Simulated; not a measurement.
# YbP: does it carry moments?

Aim: find out whether YbP keeps magnetic moments.

Program: an electronic-structure code. Level of theory: PBEsol with U = 4.8 eV on Yb f; plane waves, collinear spin, no spin–orbit coupling. Results are calculated unless marked as measured.

**1. The structure**

It takes space group Fm-3m (No. 225, cubic). Conventional cell: a = 5.551 Å, b = 5.551 Å, c = 5.551 Å, α = 90.00°, β = 90.00°, γ = 90.00°. Nearest to Yb lie 6 P at 2.78 Å. Nearest to P lie 6 Yb at 2.78 Å. Farther neighbours are not listed.

Open 4f shells have many stationary orbital fillings and no spin–orbit coupling acts here, so energy differences of a few meV can stem from the filling and not from the order.

**2. Probe run**

One run in the crystal's own cell, under PBEsol with U = 4.8 eV on Yb f, shows which elements keep a moment. Transition or f elements with 0.3 μB or more enter the spin model; moments induced on other atoms do not.

input.yaml

```yaml
crystal:
  lattice:
    - [0.0, 2.77575, 2.77575]
    - [2.77575, 0.0, 2.77575]
    - [2.77575, 2.77575, 0.0]
  atoms:
    - { symbol: Yb, position: [0.5, 0.5, 0.5], spin: 1.0 }
    - { symbol: P, position: [0.0, 0.0, 0.0] }
magnetization:
  spin_polarized: true
kpoints:
  mp_grid: { grid: [12, 12, 12] }
hamiltonian:
  xc: pbesol
  hubbard: { sites: [{ species: Yb, l: f, u_eff: 4.8 }] }
scf:
  occupations: { method: fermi_dirac, width: 0.1 }
output:
  eigenvalues: true
```

Launch:

```sh
> dft run input.yaml --threads 2 --pin off --max-ram 5120MiB --backend cpu --events-out ev --progress --plain --runs-dir out
```

Numbers of over 12 decimals in the logs are rounded to 6 here.

What it wrote:

```text
Yb: projections on atomic orbitals take those of the free atom [Kr 4d10] 4f14 5s2 5p6 5d0 6s2, of charge +0.00 (hamiltonian.pseudopotentials.projection_atoms); the dataset's partial waves leave at most 1.5e-4 of an orbital's norm unspanned inside its sphere
P: projections on atomic orbitals take those of the free atom [Ne] 3s2 3p3, of charge +0.00 (hamiltonian.pseudopotentials.projection_atoms); the dataset's partial waves leave at most 1.0e-7 of an orbital's norm unspanned inside its sphere
Engine: dft, aarch64-unknown-linux-gnu
Pseudopotentials: kind: paw
Pseudopotential: Yb, paw, valence charge 24, recommended cutoff 420 eV (normal), Yb.paw
Pseudopotential: P, paw, valence charge 5, recommended cutoff 420 eV (normal), P.paw
Functional definition: PBEsol
  exchange = pbesol_x
  correlation = pbesol_c
Crystal: 2 atoms, lattice volume = 42.773 Å³
Basis set: ecut = 420 eV, 869 PW (Γ)
Bands: 21, of which v1, the nominal top of the filled ones, is band 15 counted from 1 (14 counted from 0)
Symmetry: 48 space group operations
Space group: Fm-3m (ITA 225), of the structure as read, at distance tolerance 3.5e-5 Å
Magnetic group: BNS 225.116 (UNI 1618), of the structure as read, at distance tolerance 3.5e-5 Å
k-points: 72 of 1728
Non-local potential: Yb, projectors of the file, l = 0: 3, l = 1: 2, l = 2: 2, l = 3: 3
Non-local potential: P, projectors of the file, l = 0: 2, l = 1: 2, l = 2: 2
PAW form: soft (Blöchl's): semilocal exchange-correlation on the pseudo side does not see the compensation charge
PAW frozen core: Yb, regenerated for the run's functional, and the local potential with it (the file was generated under x = pbe(κ = 0.804, μ = 0.219515), c = pbe(β = 0.066725))
PAW frozen core: P, regenerated for the run's functional, and the local potential with it (the file was generated under x = pbe(κ = 0.804, μ = 0.219515), c = pbe(β = 0.066725))
PAW one-centre angular grid: Yb, 590 points (default); XC on 64 Gauss nodes
PAW one-centre angular grid: P, 110 points (default); XC on 64 Gauss nodes
Initial density: superposition of atomic densities (chi_scale 0.1, normalization cell)
Initial wavefunctions: pseudopotential atomic-orbital guess
Functional: x = pbesol(κ = 0.804, μ = 0.123457), c = pbesol(β = 0.046)
SCF iter   1: F=—  HF=-14418.203433 eV  |F-HF|=—  |Δ(HF+E_count)|=         —  Δρ=5.29e-2 (↑5.29e-2 ↓3.65e-2)  dr2=3.93e0  dr2_m=3.23e-2  M=0.875 μB ∫|m|=0.875 μB  β_m=0.30  ethr=3.10e-3  ⟨swp⟩=5.6  Hψ=15152  notcnv=0  defer=8
preconditioner: auto → Kerker (q_TF=auto, 2.557 Å⁻¹)  [metal: Δε(μ)=0.005 eV  Ē_g=12.186 eV  σ=0.100 eV  W_gap=0.01  n_scr=14 (ndim 8)  ℏωp=29.5 eV  f_vac=0.000  D(μ)=5.86/eV (n_scr^D=88)]
[...]
iter 8 met the thresholds in force, and the SCF goes on: an eigenvalue changes by 0.73 meV, over its tolerance of 0.50 meV (output.eigenvalues, Limitations)
SCF iter   8: F=-14418.188427 eV  HF=-14418.188427 eV  |F-HF|=1.46e-8  |Δ(HF+E_count)|=   1.43e-7  Δρ=8.78e-6 (↑8.78e-6 ↓8.47e-6)  dr2=9.56e-8  dr2_m=1.94e-11  M=0.000 μB ∫|m|=0.000 μB  β_m=0.90  ethr=3.45e-10  ⟨swp⟩=7.0  Hψ=14812  notcnv=0
SCF iter   9: F=-14418.188427 eV  HF=-14418.188427 eV  |F-HF|=1.39e-9  |Δ(HF+E_count)|=   1.28e-8  Δρ=1.41e-6 (↑1.35e-6 ↓1.41e-6)  dr2=2.84e-9  dr2_m=2.36e-12  M=0.000 μB ∫|m|=0.000 μB  ethr=3.30e-10  ⟨swp⟩=1.3  Hψ=7740  notcnv=0
SCF 1 converged in 9 iterations: F = -14418.188427 eV  dr2 = 2.84e-9
[...]
SCF converged after 52 iterations (43 of them in the search for the orbital order of the open f shells)
Stability not told: one more pass did not bear out a value that the check read (along that value's direction the trial steps together read 4.4e-1, that pass 4.8e-1); the value that it reports is 4.4e-1: no lower mode is shown, and none is ruled out
an eigenvalue changed by more than its tolerance at an iteration that met the thresholds in force, so the SCF went on 1 time: the last check found none over its tolerance
Magnetization: 0.0000 μB (14.5000 up, 14.5000 down)
Absolute magnetization: 0.0000 μB (∫|ρ↑−ρ↓|, with the PAW one-centre terms)
Spin contamination: 0.0000 ħ² per cell (⟨S²⟩ above its minimum at these occupations)
Per-site moments (μB) at R_I (Å): [(-4.179436457746642e-7, 1.144997), (1.4670346459926261e-6, 1.144997)]
Free energy (F): -14418.188427 eV
Harris-Foulkes:  -14418.188427 eV  (|F-HF|=1.39e-9)
Internal energy: -14418.121668 eV  (E = F + TS)
E sigma→0 (E₀):  -14418.155048 eV
Entropy (-TS):   -0.066759 eV (-33.379 meV/atom)
Fermi energy:    10.955628 eV
--- Per-component energies (eV) ---
  E_band       = 48.160300
  E_kinetic    = 432.629239
  E_local      = -6236.031418  (includes V_loc(G=0)·N_el)
  E_nonlocal   = 581.300707
  E_hartree    = 2728.789471
  E_xc         = -226.447217
  E_vxc        = -267.921027  (∫ρ·V_xc dr)
  E_hubbard    = 0.649696  (on-site DFT+U / exact-exchange correction)
  E_vhub       = -31.632681  (the Hubbard potential's part of the band-sum identity)
  E_paw        = -7787.346085  (= ΣΔE_a)
  E_vpaw       = 112.231170  (= ΣTr[D̂ρ^β])
  E_aug_tail   = 0.000005  (compensation charges beyond the density's cutoff)
  E_ewald      = -3912.841356
  E_core_change = 1.175290  (= ΣΔE_core)
  E_smearing   = -0.066759  (= −TS)
  E_closure    = -0.000000  (closes the sum)
  Σ components = -14418.188427   (vs F -14418.188427, Δ=0.00e0)
--- Band table (eV; the first three rows and the last of 144) ---
  k-point 0 ↑: bands = [... 11 lower, 10.0639, 12.5981, 12.5981, 12.5981, 14.1979, 14.1979, 14.1979, 15.2083, ... 2 higher]
  k-point 1 ↑: bands = [... 11 lower, 10.0642, 11.9963, 12.2499, 12.2499, 14.3887, 14.3887, 14.4120, 15.6441, ... 2 higher]
  k-point 2 ↑: bands = [... 11 lower, 10.0649, 11.0371, 11.6179, 11.6179, 14.6176, 14.8217, 14.8217, 16.6633, ... 2 higher]
  k-point 71 ↓: bands = [... 11 lower, 10.0876, 10.0876, 10.1152, 10.3314, 15.6930, 15.6930, 16.3389, 18.8241, ... 2 higher]
Occupation matrices written to <dir>
```

Wall time 79 s (2 threads of Arm Neoverse V2, shared host); peak memory 0.54 GiB.

Reading the cycles: dr2 is the Hartree energy of the density residual (eV), the measure of convergence; HF is the Harris–Foulkes estimate of the energy, which meets the free energy F at convergence.

No atom keeps a moment above 0.05 μB.

The run ends non-magnetic; no element reaches 0.3 μB.

**3. Parallel start**

The parallel start is run again with a narrower occupation width, which is kinder to small moments.

input.yaml: that of step 2 with these lines changed.

```diff
@@ -16,3 +16,3 @@
 scf:
-  occupations: { method: fermi_dirac, width: 0.1 }
+  occupations: { method: fermi_dirac, width: 0.08 }
 output:
```

What it wrote:

```text
[...]
Crystal: 2 atoms, lattice volume = 42.773 Å³
Basis set: ecut = 420 eV, 869 PW (Γ)
Bands: 21, of which v1, the nominal top of the filled ones, is band 15 counted from 1 (14 counted from 0)
[... 1 set-up line left out ...]
[...]
k-points: 72 of 1728
[...]
SCF iter   1: F=—  HF=-14418.190068 eV  |F-HF|=—  |Δ(HF+E_count)|=         —  Δρ=5.29e-2 (↑5.29e-2 ↓3.68e-2)  dr2=3.96e0  dr2_m=3.10e-2  M=0.880 μB ∫|m|=0.880 μB  β_m=0.30  ethr=3.10e-3  ⟨swp⟩=5.6  Hψ=15215  notcnv=0  defer=2
[...]
SCF iter   9: F=-14418.176501 eV  HF=-14418.176501 eV  |F-HF|=6.11e-10  |Δ(HF+E_count)|=   3.25e-8  Δρ=1.07e-6 (↑1.07e-6 ↓9.48e-7)  dr2=1.89e-9  dr2_m=7.94e-12  M=0.000 μB ∫|m|=0.000 μB  ethr=3.45e-10  ⟨swp⟩=6.5  Hψ=12612  notcnv=0
SCF 1 converged in 9 iterations: F = -14418.176501 eV  dr2 = 1.89e-9
[...]
SCF converged after 57 iterations (48 of them in the search for the orbital order of the open f shells)
Stability not told: four more passes, on both sides of the state, did not bear out a value that the check read (what they give back stands 5.0e-1 off what the trial steps together say and has a step dependence of 1.3e-4, where 8.9e-2 is allowed for the two together; they point to 8.5e-1, and to 3.4e-1 with those two taken off, where more than the noise floor of 2.1e-4 is asked); the value that it reports is 4.6e-1: no lower mode is shown, and none is ruled out
Magnetization: 0.0000 μB (14.5000 up, 14.5000 down)
Absolute magnetization: 0.0000 μB (∫|ρ↑−ρ↓|, with the PAW one-centre terms)
[...]
Per-site moments (μB) at R_I (Å): [(1.2893882119714706e-6, 1.144997), (2.181453497495724e-6, 1.144997)]
Free energy (F): -14418.176501 eV
[...]
Internal energy: -14418.134373 eV  (E = F + TS)
E sigma→0 (E₀):  -14418.155437 eV
Entropy (-TS):   -0.042128 eV (-21.064 meV/atom)
Fermi energy:    10.949739 eV
[...]
--- Band table (eV; the first three rows and the last of 144) ---
  k-point 0 ↑: bands = [... 11 lower, 10.0713, 12.5982, 12.5982, 12.5982, 14.1989, 14.1989, 14.1989, 15.2095, ... 2 higher]
  k-point 1 ↑: bands = [... 11 lower, 10.0716, 11.9972, 12.2503, 12.2503, 14.3898, 14.3898, 14.4128, 15.6452, ... 2 higher]
  k-point 2 ↑: bands = [... 11 lower, 10.0723, 11.0403, 11.6189, 11.6189, 14.6183, 14.8228, 14.8228, 16.6641, ... 2 higher]
  k-point 71 ↓: bands = [... 11 lower, 10.0959, 10.0959, 10.1240, 10.3371, 15.6936, 15.6936, 16.3399, 18.8258, ... 2 higher]
Occupation matrices written to <dir>
```

The job ended after 81 s (2 threads; peak memory 0.54 GiB; 2.6 min of CPU time).

No atom keeps a moment above 0.05 μB.

The run ends non-magnetic.

**4. Compensated q=(0,0,1/2) +− start**

Some crystals lose a parallel moment but keep an opposed one, so this pattern is tried.

input.yaml, the sections that differ from step 3:

```yaml
crystal:
  lattice:
    - [0.0, 2.77575, 2.77575]
    - [2.77575, 0.0, 2.77575]
    - [5.5515, 5.5515, 0.0]
  atoms:
    - { symbol: Yb, position: [0.5, 0.5, 0.25], spin: 1.0 }
    - { symbol: Yb, position: [0.5, 0.5, 0.75], spin: -1.0 }
    - { symbol: P, position: [0.0, 0.0, 0.0] }
    - { symbol: P, position: [0.0, 0.0, 0.5] }
kpoints:
  mp_grid: { grid: [12, 12, 6] }
output:
  eigenvalues: true
  write_density: true
  write_potential: true
  elf: true
  volumetric_format: npy
# magnetization, hamiltonian, scf: as in step 3
```

What it wrote:

```text
[...]
Crystal: 4 atoms, lattice volume = 85.546 Å³
Basis set: ecut = 420 eV, 1701 PW (Γ)
Bands: 38, of which v1, the nominal top of the filled ones, is band 29 counted from 1 (28 counted from 0)
Symmetry: 12 space group operations
[...]
k-points: 98 of 864
[...]
k-point 1 ↑: bands = [... 25 lower, 10.0950, 10.8481, 12.1116, 12.2197, 12.2197, 14.2432, 14.2432, 14.2875, ... 5 higher]
  k-point 2 ↑: bands = [... 25 lower, 10.4141, 10.4141, 11.4278, 11.5381, 11.5381, 14.5115, 14.6621, 14.6621, ... 5 higher]
  k-point 97 ↓: bands = [... 25 lower, 9.5077, 9.5108, 10.2720, 10.2830, 11.1610, 14.9326, 14.9416, 16.4060, ... 5 higher]
Occupation matrices written to <dir>
[key lines of the parts left out:]
SCF converged after 86 iterations (56 of them in the search for the orbital order of the open f shells)
Magnetization: -0.0000 μB (29.0000 up, 29.0000 down)
Free energy (F): -28836.355208 eV
Fermi energy:    11.177341 eV
```

Elapsed: 6.1 min, on 2 threads; peak memory 0.84 GiB; 12 min of CPU time.

Spin moment in the sphere by atom:

| atom | spin moment in the sphere (μB) |
| --- | --- |
| Yb1 | 0.523 |
| Yb2 | -0.523 |
| P3 | 0.000 |
| P4 | 0.000 |

The run ends antiferromagnetic.

**5. Compensated q=(0,1/2,1/2) +− start**

Some crystals lose a parallel moment but keep an opposed one, so this pattern is tried.

This run holds the same structure in another cell (b 3.926 → 7.851 Å, c 7.851 → 6.799 Å, α 60.0 → 30.0°, β 60.0 → 54.7°).

input.yaml, the sections that differ from step 4:

```yaml
crystal:
  lattice:
    - [0.0, 2.77575, 2.77575]
    - [5.5515, 0.0, 5.5515]
    - [5.5515, 2.77575, 2.77575]
  atoms:
    - { symbol: Yb, position: [0.5, 0.0, 0.5], spin: 1.0 }
    - { symbol: Yb, position: [0.5, 0.5, 0.5], spin: -1.0 }
    - { symbol: P, position: [0.0, 0.0, 0.0] }
    - { symbol: P, position: [0.0, 0.5, 0.0] }
kpoints:
  mp_grid: { grid: [12, 12, 12] }
output:
  eigenvalues: true
# magnetization, hamiltonian, scf: as in step 4
```

What it wrote:

```text
Yb: projections on atomic orbitals take those of the free atom [Kr 4d10] 4f14 5s2 5p6 5d0 6s2, of charge +0.00 (hamiltonian.pseudopotentials.projection_atoms); the dataset's partial waves leave at most 1.5e-4 of an orbital's norm unspanned inside its sphere
P: projections on atomic orbitals take those of the free atom [Ne] 3s2 3p3, of charge +0.00 (hamiltonian.pseudopotentials.projection_atoms); the dataset's partial waves leave at most 1.0e-7 of an orbital's norm unspanned inside its sphere
[... 2 set-up lines left out ...]
[...]
SCF iter  14: F=—  HF=-28836.238845 eV  |F-HF|=—  |Δ(HF+E_count)|=    4.14e0  Δρ=1.88e-2 (↑1.88e-2 ↓1.23e-2)  dr2=7.79e-1  dr2_m=5.75e-2  M=0.198 μB ∫|m|=0.458 μB  β_m=0.79  ethr=1.93e-8  ⟨swp⟩=8.9  Hψ=108376  notcnv=0
SCF iter  15: F=—  HF=-28836.418411 eV  |F-HF|=—  |Δ(HF+E_count)|=   1.80e-1  Δρ=1.43e-2 (↑1.08e-2 ↓1.43e-2)  dr2=3.71e-1  dr2_m=2.27e-2  M=0.058 μB ∫|m|=0.399 μB  β_m=0.56  ethr=1.93e-8  ⟨swp⟩=7.3  Hψ=90044  notcnv=0
Error: SIGTERM received: cancelled by the caller after 15 completed SCF iterations
```

The job ended after 5.8 min (2 threads; peak memory 1.3 GiB).

The run was stopped unfinished when the time set aside for it ran out, so what it printed is not taken as a result.

**6. Results**

```json
{
 "start “parallel +”": "non-magnetic, largest moment 0 μB, 0.0 meV an atom",
 "start “compensated q=(0,0,1/2) +−”": "antiferromagnetic, largest moment 0.523 μB, 2.2 meV an atom"
}
```

In words: YbP kept no moment of 0.3 μB in the first parallel run. Of the further starts the lowest ends non-magnetic. Energies are taken at zero occupation width, and those of different cells carry their own mesh errors. Open 4f shells have many stationary orbital fillings and no spin–orbit coupling acts here, so energy differences of a few meV can stem from the filling and not from the order.

[Logs and program files are shortened in this print: banners, set-up blocks, solver, clock and traceback lines can be left out without a mark of their own.]

[Logs are printed without paths, hosts, clocks, repeated set-up lines and the standing remarks that a program may print on its own settings, such as how far it seeks lower states.]

[Hosts, paths, dates, database ids (printed as entryN), source tags and the programs' standing remarks are cut or masked in the printed files.]

[Where a cell is said to come from a database of computed structures, the database is the Materials Project.]
